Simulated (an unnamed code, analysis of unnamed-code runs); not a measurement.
## LiTaF6 (R-3): V_Li, q = 0

One charge state (0) of a vacancy in LiTaF6 (R-3), run in a cell of 64 host atoms with 1 Li taken out.

Calculated with the unnamed code; plane-wave PAW DFT, PBEsol; relaxation and single points of a defect supercell.

### 1. Set-up

The cell holds 63 atoms: 7 Li, 8 Ta and 48 F. Cell: a = 11.134 Å, b = 11.134 Å, c = 11.134 Å, α = 60.0°, β = 60.0°, γ = 60.0°. It derives from LiTaF6 (space group R-3). Nearest the centre at fractional (0.250, 0.750, 0.750): F28 at 2.03 Å, F30 at 2.03 Å, F29 at 2.03 Å, F26 at 2.03 Å, F31 at 2.03 Å, F27 at 2.03 Å, Ta2 at 3.94 Å, Ta49 at 3.94 Å.

Known beforehand: the electronic dielectric constant, 2.05, and the static one, 6.02, from a response run on this crystal (DFPT, PBEsol) at that run's own cell.

The cell's shortest repeat is 11.1 Å.

The total moment is held at 1 μB.

### 2. Relaxing the atoms, PBEsol

Each atom starts 0.05 Å or so off its site in a random direction: a symmetric start keeps its symmetry, and would miss off-centre moves and Jahn–Teller distortions. Forces are taken at the zone centre alone. The electron count is odd, so at least one spin is unpaired; this run locks the moment at 1 μB.

q0_M1.relax_smeared/input.yaml reads:

```yaml
crystal:
  lattice:
    - [5.56337654, 3.21201698, 9.09339948]
    - [-5.56337654, 3.21201698, 9.09339948]
    - [0.0, -6.42403385, 9.09339952]
  atoms:
    - { symbol: Li, position: [0.25, 0.25, 0.25] }
    - { symbol: Ta, position: [0.0, 0.0, 0.0] }
    - { symbol: F, position: [0.37582076, 0.12111146, 0.38199118] }
    - { symbol: F, position: [0.12111146, 0.38199118, 0.37582076] }
    - { symbol: F, position: [0.38199118, 0.37582076, 0.12111146] }
    - { symbol: F, position: [0.12417924, 0.37888854, 0.11800882] }
    - { symbol: F, position: [0.37888854, 0.11800882, 0.12417924] }
    - { symbol: F, position: [0.11800882, 0.12417924, 0.37888854] }
    - { symbol: Li, position: [0.25, 0.25, 0.75] }
    - { symbol: Ta, position: [0.0, 0.0, 0.5] }
    - { symbol: F, position: [0.37582076, 0.12111146, 0.88199118] }
    - { symbol: F, position: [0.12111146, 0.38199118, 0.87582076] }
    - { symbol: F, position: [0.38199118, 0.37582076, 0.62111146] }
    - { symbol: F, position: [0.12417924, 0.37888854, 0.61800882] }
    - { symbol: F, position: [0.37888854, 0.11800882, 0.62417924] }
    - { symbol: F, position: [0.11800882, 0.12417924, 0.87888854] }
    - { symbol: Li, position: [0.25, 0.75, 0.25] }
    - { symbol: Ta, position: [0.0, 0.5, 0.0] }
    - { symbol: F, position: [0.37582076, 0.62111146, 0.38199118] }
    - { symbol: F, position: [0.12111146, 0.88199118, 0.37582076] }
    - { symbol: F, position: [0.38199118, 0.87582076, 0.12111146] }
    - { symbol: F, position: [0.12417924, 0.87888854, 0.11800882] }
    - { symbol: F, position: [0.37888854, 0.61800882, 0.12417924] }
    - { symbol: F, position: [0.11800882, 0.62417924, 0.37888854] }
    - { symbol: Ta, position: [0.0, 0.5, 0.5] }
    - { symbol: F, position: [0.37582076, 0.62111146, 0.88199118] }
    - { symbol: F, position: [0.12111146, 0.88199118, 0.87582076] }
    - { symbol: F, position: [0.38199118, 0.87582076, 0.62111146] }
    - { symbol: F, position: [0.12417924, 0.87888854, 0.61800882] }
    - { symbol: F, position: [0.37888854, 0.61800882, 0.62417924] }
    - { symbol: F, position: [0.11800882, 0.62417924, 0.87888854] }
    - { symbol: Li, position: [0.75, 0.25, 0.25] }
    - { symbol: Ta, position: [0.5, 0.0, 0.0] }
    - { symbol: F, position: [0.87582076, 0.12111146, 0.38199118] }
    - { symbol: F, position: [0.62111146, 0.38199118, 0.37582076] }
    - { symbol: F, position: [0.88199118, 0.37582076, 0.12111146] }
    - { symbol: F, position: [0.62417924, 0.37888854, 0.11800882] }
    - { symbol: F, position: [0.87888854, 0.11800882, 0.12417924] }
    - { symbol: F, position: [0.61800882, 0.12417924, 0.37888854] }
    - { symbol: Li, position: [0.75, 0.25, 0.75] }
    - { symbol: Ta, position: [0.5, 0.0, 0.5] }
    - { symbol: F, position: [0.87582076, 0.12111146, 0.88199118] }
    - { symbol: F, position: [0.62111146, 0.38199118, 0.87582076] }
    - { symbol: F, position: [0.88199118, 0.37582076, 0.62111146] }
    - { symbol: F, position: [0.62417924, 0.37888854, 0.61800882] }
    - { symbol: F, position: [0.87888854, 0.11800882, 0.62417924] }
    - { symbol: F, position: [0.61800882, 0.12417924, 0.87888854] }
    - { symbol: Li, position: [0.75, 0.75, 0.25] }
    - { symbol: Ta, position: [0.5, 0.5, 0.0] }
    - { symbol: F, position: [0.87582076, 0.62111146, 0.38199118] }
    - { symbol: F, position: [0.62111146, 0.88199118, 0.37582076] }
    - { symbol: F, position: [0.88199118, 0.87582076, 0.12111146] }
    - { symbol: F, position: [0.62417924, 0.87888854, 0.11800882] }
    - { symbol: F, position: [0.87888854, 0.61800882, 0.12417924] }
    - { symbol: F, position: [0.61800882, 0.62417924, 0.37888854] }
    - { symbol: Li, position: [0.75, 0.75, 0.75] }
    - { symbol: Ta, position: [0.5, 0.5, 0.5] }
    - { symbol: F, position: [0.87582076, 0.62111146, 0.88199118] }
    - { symbol: F, position: [0.62111146, 0.88199118, 0.87582076] }
    - { symbol: F, position: [0.88199118, 0.87582076, 0.62111146] }
    - { symbol: F, position: [0.62417924, 0.87888854, 0.61800882] }
    - { symbol: F, position: [0.87888854, 0.61800882, 0.62417924] }
    - { symbol: F, position: [0.61800882, 0.62417924, 0.87888854] }
  host:
    repeats: [2, 2, 2]
    atoms:
      - { symbol: Li, position: [0.5, 0.5, 0.5] }
      - { symbol: Ta, position: [0.0, 0.0, 0.0] }
      # ... 6 more atoms of the perfect host
basis:
  ecutwfc: 420
  xc_grid: 2
hamiltonian:
  xc: pbesol
kpoints:
  mp_grid: { grid: [1, 1, 1] }
magnetization:
  spin_polarized: true
  initial_magnetization: 1
  spin_locking: { lock_magnetization: hard }
scf:
  occupations: { method: fermi_dirac, width: 0.01 }
  max_iter: 80
output:
  forces: true
  charged_corrections:
    epsilon: 2.05
    static_epsilon: 6.02
    defect_position: [0.25, 0.75, 0.75]
relax:
  f_tol: 0.01
  max_steps: 80
  random_displacement: { amplitude: 0.05, seed: 9352 }
checkpoint:
  write: "../q0_M1.relax_smeared.run"
  compress: false
  write_wavefunctions: true
  write_every: 100000
```

The run is started by

```bash
$ dft run input.yaml --threads 4 --pin off --max-ram 7536MiB --backend cpu --events-out ev --progress --plain --runs-dir out
```

Numbers of over 12 decimals in the logs are rounded to 6 here.

The program printed:

```text
[... repeated set-up lines and file paths are left out, and long positions are rounded to six places ...]
Engine: dft, aarch64-unknown-linux-gnu
Pseudopotentials: kind: paw
Pseudopotential: Li, paw, valence charge 3, recommended cutoff 420 eV (normal), Li.paw
Pseudopotential: Ta, paw, valence charge 13, recommended cutoff 420 eV (normal), Ta.paw
Pseudopotential: F, paw, valence charge 7, recommended cutoff 420 eV (normal), F.paw
Functional definition: PBEsol
  exchange = pbesol_x
  correlation = pbesol_c
Crystal: 63 atoms, lattice volume = 974.976 Å³
Basis set: ecut = 420 eV, 19063 PW (Γ), exchange–correlation on 150×150×150 points (8 copies of the dense FFT grid, shifted against one another)
Bands: 294, of which v1, the nominal top of the filled ones, is band 231 counted from 1 (230 counted from 0)
Symmetry: 1 space group operations
k-points: 1
Non-local potential: Li, projectors of the file, l = 0: 3, l = 1: 2, l = 2: 1
Non-local potential: Ta, projectors of the file, l = 0: 3, l = 1: 2, l = 2: 2, l = 3: 1
Non-local potential: F, projectors of the file, l = 0: 2, l = 1: 2, l = 2: 1
PAW form: soft (Blöchl's): semilocal exchange-correlation on the pseudo side does not see the compensation charge
PAW frozen core: Ta, regenerated for the run's functional, and the local potential with it (the file was generated under x = pbe(κ = 0.804, μ = 0.219515), c = pbe(β = 0.066725))
PAW frozen core: F, regenerated for the run's functional, and the local potential with it (the file was generated under x = pbe(κ = 0.804, μ = 0.219515), c = pbe(β = 0.066725))
PAW one-centre angular grid: Li, 110 points (default); XC on 64 Gauss nodes
PAW one-centre angular grid: Ta, 590 points (default); XC on 64 Gauss nodes
PAW one-centre angular grid: F, 110 points (default); XC on 64 Gauss nodes
Initial density: superposition of atomic densities (chi_scale 0.1, normalization cell, long waves kept (reshape's long-wave potential 0.24 eV rms))
Starting moments: Σ|m| = 1 μB on 63 of 63 sites
Initial wavefunctions: pseudopotential atomic-orbital guess
Functional: x = pbesol(κ = 0.804, μ = 0.123457), c = pbesol(β = 0.046)
SCF iter   1: F=—  HF=-118344.008014 eV  |F-HF|=—  |Δ(HF+E_count)|=         —  Δρ=4.01e-2 (↑3.84e-2 ↓4.01e-2)  dr2=8.47e1  dr2_m=1.30e-1  M=1.000 μB ∫|m|=1.037 μB  β_m=0.30  ethr=3.10e-3  ⟨swp⟩=6.0  Hψ=2178  notcnv=0  defer=10
preconditioner: auto → Resta (q_TF=auto, 2.408 Å⁻¹)  ε∞=3.6  [insulator: Δε(μ)=3.480 eV  Ē_g=14.315 eV  σ=0.010 eV  W_gap=0.52  n_scr=258 (ndim 8)  ℏωp=23.3 eV  f_vac=0.210  D(μ)=59.64/eV (n_scr^D=608)  ε∞_Penn≈3.6]
spin=Collinear: Resta preconditioning applied to the charge; magnetization (m = ρ↑ − ρ↓) channel mixes plain (no charge-response kernel on spin).
SCF iter   2: F=—  HF=-118334.549087 eV  |F-HF|=—  |Δ(HF+E_count)|=    9.46e0  Δρ=1.94e-2 (↑1.85e-2 ↓1.94e-2)  dr2=2.29e1  dr2_m=7.56e-2  M=1.000 μB ∫|m|=1.050 μB  β_m=0.43  ethr=3.10e-3  ⟨swp⟩=3.0  Hψ=1132  notcnv=0  defer=112
SCF iter   3: F=—  HF=-118349.209546 eV  |F-HF|=—  |Δ(HF+E_count)|=    1.47e1  Δρ=7.71e-3 (↑7.71e-3 ↓7.34e-3)  dr2=2.53e0  dr2_m=1.51e-2  M=1.000 μB ∫|m|=1.084 μB  β_m=0.64  ethr=3.10e-3  ⟨swp⟩=4.0  Hψ=1566  notcnv=0  defer=109
SCF iter   4: F=—  HF=-118358.234686 eV  |F-HF|=—  |Δ(HF+E_count)|=    9.03e0  Δρ=3.63e-3 (↑3.63e-3 ↓3.51e-3)  dr2=8.31e-1  dr2_m=8.83e-4  M=1.000 μB ∫|m|=1.109 μB  β_m=0.82  ethr=5.49e-4  ⟨swp⟩=2.0  Hψ=925  notcnv=0  defer=109
SCF iter   5: F=—  HF=-118358.967484 eV  |F-HF|=—  |Δ(HF+E_count)|=   7.33e-1  Δρ=1.94e-3 (↑1.76e-3 ↓1.94e-3)  dr2=8.33e-2  dr2_m=2.28e-4  M=1.000 μB ∫|m|=1.130 μB  β_m=0.72  ethr=1.80e-4  ⟨swp⟩=3.5  Hψ=1031  notcnv=0  defer=109
SCF iter   6: F=—  HF=-118358.970062 eV  |F-HF|=—  |Δ(HF+E_count)|=         —  Δρ=7.72e-4 (↑6.59e-4 ↓7.72e-4)  dr2=2.65e-2  dr2_m=2.50e-4  M=1.000 μB ∫|m|=1.132 μB  β_m=0.72  ethr=1.81e-5  ⟨swp⟩=4.0  Hψ=1014  notcnv=0  defer=108
SCF iter   7: F=—  HF=-118359.010302 eV  |F-HF|=—  |Δ(HF+E_count)|=   4.02e-2  Δρ=3.12e-4 (↑2.54e-4 ↓3.12e-4)  dr2=4.16e-3  dr2_m=5.34e-5  M=1.000 μB ∫|m|=1.133 μB  β_m=0.86  ethr=5.74e-6  ⟨swp⟩=3.0  Hψ=940  notcnv=0  defer=108
SCF iter   8: F=—  HF=-118359.016270 eV  |F-HF|=—  |Δ(HF+E_count)|=   5.97e-3  Δρ=2.09e-4 (↑1.49e-4 ↓2.09e-4)  dr2=8.85e-4  dr2_m=2.39e-5  M=1.000 μB ∫|m|=1.133 μB  β_m=0.77  ethr=9.03e-7  ⟨swp⟩=4.0  Hψ=921  notcnv=0  defer=108
SCF iter   9: F=—  HF=-118359.016735 eV  |F-HF|=—  |Δ(HF+E_count)|=   4.65e-4  Δρ=6.11e-5 (↑4.38e-5 ↓6.11e-5)  dr2=6.40e-5  dr2_m=3.39e-6  M=1.000 μB ∫|m|=1.133 μB  β_m=0.72  ethr=1.92e-7  ⟨swp⟩=2.0  Hψ=947  notcnv=0  defer=108
SCF iter  10: F=—  HF=-118359.016761 eV  |F-HF|=—  |Δ(HF+E_count)|=   2.61e-5  Δρ=4.06e-5 (↑1.61e-5 ↓4.06e-5)  dr2=2.15e-5  dr2_m=3.20e-6  M=1.000 μB ∫|m|=1.133 μB  β_m=0.75  ethr=1.39e-8  ⟨swp⟩=2.0  Hψ=930  notcnv=0  defer=108
SCF iter  11: F=—  HF=-118359.016772 eV  |F-HF|=—  |Δ(HF+E_count)|=   1.07e-5  Δρ=1.95e-5 (↑1.01e-5 ↓1.95e-5)  dr2=7.34e-6  dr2_m=5.57e-7  M=1.000 μB ∫|m|=1.133 μB  β_m=0.78  ethr=4.67e-9  ⟨swp⟩=2.0  Hψ=895  notcnv=0  defer=108
SCF iter  12: F=—  HF=-118359.016776 eV  |F-HF|=—  |Δ(HF+E_count)|=   4.65e-6  Δρ=4.71e-6 (↑2.83e-6 ↓4.71e-6)  dr2=3.16e-7  dr2_m=4.74e-8  M=1.000 μB ∫|m|=1.133 μB  β_m=0.78  ethr=1.59e-9  ⟨swp⟩=2.0  Hψ=896  notcnv=0  defer=108
SCF iter  13: F=—  HF=-118359.016777 eV  |F-HF|=—  |Δ(HF+E_count)|=   2.25e-7  Δρ=3.29e-6 (↑9.80e-7 ↓3.29e-6)  dr2=1.09e-7  dr2_m=2.27e-8  M=1.000 μB ∫|m|=1.133 μB  β_m=0.89  ethr=6.87e-11  ⟨swp⟩=2.0  Hψ=1014  notcnv=0  defer=108
SCF iter  14: F=—  HF=-118359.016777 eV  |F-HF|=—  |Δ(HF+E_count)|=   6.30e-8  Δρ=1.27e-6 (↑9.13e-7 ↓1.27e-6)  dr2=2.72e-8  dr2_m=1.71e-9  M=1.000 μB ∫|m|=1.133 μB  β_m=0.83  ethr=2.36e-11  ⟨swp⟩=2.0  Hψ=930  notcnv=0  defer=108
SCF iter  15: F=-118359.016777 eV  HF=-118359.016777 eV  |F-HF|=2.80e-8  |Δ(HF+E_count)|=   6.93e-9  Δρ=1.81e-6 (↑3.24e-7 ↓1.81e-6)  dr2=3.56e-8  dr2_m=6.37e-9  M=1.000 μB ∫|m|=1.133 μB  ethr=5.91e-12  ⟨swp⟩=1.0  Hψ=1526  notcnv=0
SCF 1 converged in 15 iterations: F = -118359.016777 eV  dr2 = 3.56e-8
  greatest PAW one-centre occupation: 1.000 electrons in one spin orbital (limit 2), on the Ta atom at site 24 (counted from 0), in its partial waves of l = 0
relax step   1: F+E_penalty+E_count = -118359.01677666 eV  Δ(F+E_penalty+E_count) = +0.000e0 eV  max|allowed force component| = 2.829e0 eV/Å  Δτ_max = 0.0000 Å  (15 SCF iters, dr2 threshold 2.50e-6 eV, accepted)
[... the SCF cycles and remarks between the steps are left out from here to the last step ...]
relax step   2: F+E_penalty+E_count = -118359.89044355 eV  Δ(F+E_penalty+E_count) = -8.737e-1 eV  max|allowed force component| = 9.427e-1 eV/Å  Δτ_max = 0.0730 Å  (9 SCF iters, dr2 threshold 1.00e-4 eV, accepted)
relax step   3: F+E_penalty+E_count = -118360.05985253 eV  Δ(F+E_penalty+E_count) = -1.694e-1 eV  max|allowed force component| = 9.180e-2 eV/Å  Δτ_max = 0.0708 Å  (8 SCF iters, dr2 threshold 5.55e-5 eV, accepted)
relax step   4: F+E_penalty+E_count = -118360.06690334 eV  Δ(F+E_penalty+E_count) = -7.051e-3 eV  max|allowed force component| = 1.679e-2 eV/Å  Δτ_max = 0.0275 Å  (9 SCF iters, dr2 threshold 5.27e-7 eV, accepted)
SCF iter   1: F=—  HF=-118360.065207 eV  |F-HF|=—  |Δ(HF+E_count)|=         —  Δρ=2.57e-4 (↑2.33e-4 ↓2.57e-4)  dr2=7.31e-4  dr2_m=3.44e-5  M=1.000 μB ∫|m|=1.145 μB  β_m=0.65  ethr=2.65e-6  ⟨swp⟩=6.0  Hψ=1534  notcnv=0  defer=76
SCF iter   2: F=—  HF=-118360.067191 eV  |F-HF|=—  |Δ(HF+E_count)|=   1.98e-3  Δρ=1.01e-4 (↑8.72e-5 ↓1.01e-4)  dr2=9.37e-5  dr2_m=9.22e-6  M=1.000 μB ∫|m|=1.145 μB  β_m=0.61  ethr=1.59e-7  ⟨swp⟩=2.5  Hψ=1113  notcnv=0  defer=76
SCF iter   3: F=—  HF=-118360.067211 eV  |F-HF|=—  |Δ(HF+E_count)|=   1.99e-5  Δρ=2.59e-5 (↑2.59e-5 ↓2.54e-5)  dr2=1.22e-5  dr2_m=5.55e-7  M=1.000 μB ∫|m|=1.145 μB  β_m=0.62  ethr=2.03e-8  ⟨swp⟩=2.0  Hψ=907  notcnv=0  defer=76
SCF iter   4: F=—  HF=-118360.067212 eV  |F-HF|=—  |Δ(HF+E_count)|=   3.10e-7  Δρ=9.51e-6 (↑6.34e-6 ↓9.51e-6)  dr2=1.88e-6  dr2_m=1.22e-7  M=1.000 μB ∫|m|=1.145 μB  β_m=0.68  ethr=2.65e-9  ⟨swp⟩=2.0  Hψ=944  notcnv=0  defer=76
SCF iter   5: F=—  HF=-118360.067212 eV  |F-HF|=—  |Δ(HF+E_count)|=   4.16e-7  Δρ=4.34e-6 (↑2.17e-6 ↓4.34e-6)  dr2=2.73e-7  dr2_m=2.50e-8  M=1.000 μB ∫|m|=1.145 μB  β_m=0.70  ethr=4.07e-10  ⟨swp⟩=2.0  Hψ=955  notcnv=0  defer=76
SCF iter   6: F=—  HF=-118360.067212 eV  |F-HF|=—  |Δ(HF+E_count)|=   1.24e-7  Δρ=1.61e-6 (↑1.27e-6 ↓1.61e-6)  dr2=5.35e-8  dr2_m=3.10e-9  M=1.000 μB ∫|m|=1.145 μB  β_m=0.73  ethr=5.93e-11  ⟨swp⟩=2.0  Hψ=934  notcnv=0  defer=76
SCF iter   7: F=—  HF=-118360.067212 eV  |F-HF|=—  |Δ(HF+E_count)|=   3.19e-8  Δρ=3.06e-6 (↑4.93e-7 ↓3.06e-6)  dr2=1.06e-7  dr2_m=1.88e-8  M=1.000 μB ∫|m|=1.145 μB  β_m=0.81  ethr=1.16e-11  ⟨swp⟩=2.0  Hψ=932  notcnv=0  defer=76
SCF iter   8: F=-118360.067212 eV  HF=-118360.067212 eV  |F-HF|=3.23e-8  |Δ(HF+E_count)|=   2.76e-9  Δρ=1.88e-6 (↑3.58e-7 ↓1.88e-6)  dr2=3.86e-8  dr2_m=6.96e-9  M=1.000 μB ∫|m|=1.145 μB  ethr=1.16e-11  ⟨swp⟩=1.0  Hψ=1355  notcnv=0
SCF 5 converged in 8 iterations: F = -118360.067212 eV  dr2 = 3.86e-8
relax step   5: F+E_penalty+E_count = -118360.06721209 eV  Δ(F+E_penalty+E_count) = -3.087e-4 eV  max|allowed force component| = 6.897e-3 eV/Å  Δτ_max = 0.0120 Å  (8 SCF iters, accepted)
NSCF: frozen V_eff on 1 k-points
the band table was solved once a step of the walk had ended and its energy, with any forces and stress, was formed, with the checks that follow a solve (2181 applications of the Hamiltonian). They found nothing against the state; [...]
SCF converged after 8 iterations
Stability checked in part: among states of this total moment the steps that led to this state did not find it unstable. No probe was made; neither looks for a lower state of another moment (fixed_total_moment; see scf.lower_state_search)
Magnetization: 1.0000 μB (231.0000 up, 230.0000 down)
Absolute magnetization: 1.1459 μB (∫|ρ↑−ρ↓|, with the PAW one-centre terms)
Spin contamination: 0.0004 ħ² per cell (⟨S²⟩ above its minimum at these occupations)
Per-site moments (μB) at R_I (Å): [(-0.000116005, 0.834626), (-0.0030872, 0.770156), (0.019561, 0.788223), [... 60 left out ...]
Free energy (F): -118360.067212 eV
Harris-Foulkes:  -118360.067212 eV  (|F-HF|=3.23e-8)
Internal energy: -118360.048117 eV  (E = F + TS)
E sigma→0 (E₀):  -118360.057665 eV
Entropy (-TS):   -0.019095 eV (-0.303 meV/atom)
Fermi energy:    -1.012952 (↑ 2.066816, ↓ -1.012952) eV
--- Per-component energies (eV) ---
  E_band       = -6034.836895
  E_kinetic    = 12901.527416
  E_local      = -47682.200507  (includes V_loc(G=0)·N_el)
  E_nonlocal   = 3444.196548
  E_hartree    = 18002.736573
  E_xc         = -5548.601793
  E_vxc        = -6544.789580  (∫ρ·V_xc dr)
  E_paw        = -75611.258469  (= ΣΔE_a)
  E_vpaw       = -4159.141680  (= ΣTr[D̂ρ^β])
  E_aug_tail   = 0.099142  (compensation charges beyond the density's cutoff)
  E_ewald      = -23870.293446
  E_core_change = 3.746418  (= ΣΔE_core)
  E_smearing   = -0.019095  (= −TS)
  E_closure    = -0.000000  (closes the sum)
  Σ components = -118360.067212   (vs F -118360.067212, Δ=0.00e0)
--- Forces (eV/Å), atoms counted from 1 ---
  atom   1  Li    -0.00001250     0.00028183    -0.00003962
  atom   2  Ta     0.00494368     0.00306911    -0.00447826
  [... 7 atoms left out ...]
  atom  10  Ta     0.00517784    -0.00330988     0.00445897
  [... 15 atoms left out ...]
  atom  26  F      0.00252957    -0.00174320     0.00312838
  atom  27  F     -0.00272774    -0.00082596     0.00250464
  atom  28  F      0.00020870     0.00209663     0.00230955
  atom  29  F     -0.00257136     0.00160887    -0.00253544
  atom  30  F      0.00204709     0.00155700    -0.00229642
  atom  31  F     -0.00046188    -0.00169357    -0.00190861
  [... 9 atoms left out ...]
  atom  41  Ta    -0.00126927    -0.00689668    -0.00458690
  [... 7 atoms left out ...]
  atom  49  Ta    -0.00473800     0.00382490    -0.00467102
  [... 14 atoms left out ...]
  max |Σ_I F_I| component: 2.53e-5 eV/Å
--- Band table (eV) ---
  k-point 0 ↑: bands = ["-67.2305", "-67.2304", "-67.1676", "-67.1676", [... 286 left out ...] "12.2384", "12.2386", "12.2409", "12.3846"]
  k-point 0 ↓: bands = ["-67.2305", "-67.2304", "-67.1711", "-67.1711", [... 286 left out ...] "12.2476", "12.2477", "12.2500", "12.3939"]
--- Relaxed structure (5 steps of the walk, 5 accepted, 0 SCFs on fresh bases) ---
  F+E_penalty+E_count = -118360.06721209 eV   max|allowed force component| = 6.897e-3 eV/Å
  atoms:
    - { symbol: Li, position: [0.250076, 0.250344, 0.249702] }
    - { symbol: Ta, position: [0.000501, 0.000214, -0.000826] }
    [... 7 atoms left out ...]
    - { symbol: Ta, position: [0.000557, 0.000156, 0.499673] }
    [... 15 atoms left out ...]
    - { symbol: F, position: [0.377421, 0.618303, 0.884660] }
    - { symbol: F, position: [0.120719, 0.885994, 0.876255] }
    - { symbol: F, position: [0.387011, 0.876026, 0.617568] }
    - { symbol: F, position: [0.122829, 0.882269, 0.614576] }
    - { symbol: F, position: [0.379617, 0.614222, 0.623160] }
    - { symbol: F, position: [0.113301, 0.624514, 0.881692] }
    [... 9 atoms left out ...]
    - { symbol: Ta, position: [0.500281, -0.000140, 0.499699] }
    [... 7 atoms left out ...]
    - { symbol: Ta, position: [0.499667, 0.500508, -0.000412] }
    [... 14 atoms left out ...]
```

It took 1.7 min on 4 threads of Arm Neoverse V1, shared host; peak memory 2 GiB.

Step by step:

```tsv
step	energy less that of the first step (eV)	largest force component (eV/Å)
1	0.0000	2.8292
2	-0.8737	0.9427
3	-1.0431	0.0918
4	-1.0501	0.0168
5	-1.0504	0.0069
```

The atoms that moved most (Å, from the sites as typed, ahead of the random displacement, the mean shift of all atoms taken out):

```tsv
atom	dx	dy	dz	length
F28	0.028	0.036	0.015	0.048
F31	-0.027	-0.036	-0.015	0.047
F30	0.026	-0.007	-0.038	0.046
F13	0.026	0.014	-0.033	0.045
F54	-0.007	-0.037	-0.023	0.044
F51	0.007	0.037	0.022	0.044
F27	-0.024	0.005	0.036	0.043
F16	-0.023	-0.015	0.032	0.042
```

The largest force component ends at 0.0069 eV/Å, within the tolerance of 0.01 eV/Å. The energy fell by 1.05 eV, counted from the randomly displaced start.

Neighbours of the ideal centre at the end:

```tsv
atom	distance (Å)
F26	2.063
F31	2.064
F27	2.065
F29	2.067
F30	2.068
F28	2.071
Ta49	3.929
Ta18	3.929
Ta2	3.930
Ta57	3.933
Ta10	3.933
Ta41	3.936
```

[end of part 1 of 2]

[Logs are printed without paths, hosts, clocks, repeated set-up lines and the standing remarks that a program may print on its own settings, such as how far it seeks lower states.]

[Hosts, paths, dates, database ids (printed as entryN), source tags and the programs' standing remarks are cut or masked in the printed files.]

[A defect's name tells the site on which it was built; relaxed atoms can leave that site.]

[For some hosts the program warned that the k-mesh of the response run may be too coarse for force constants and the static dielectric constant; such warnings are not shown here.]
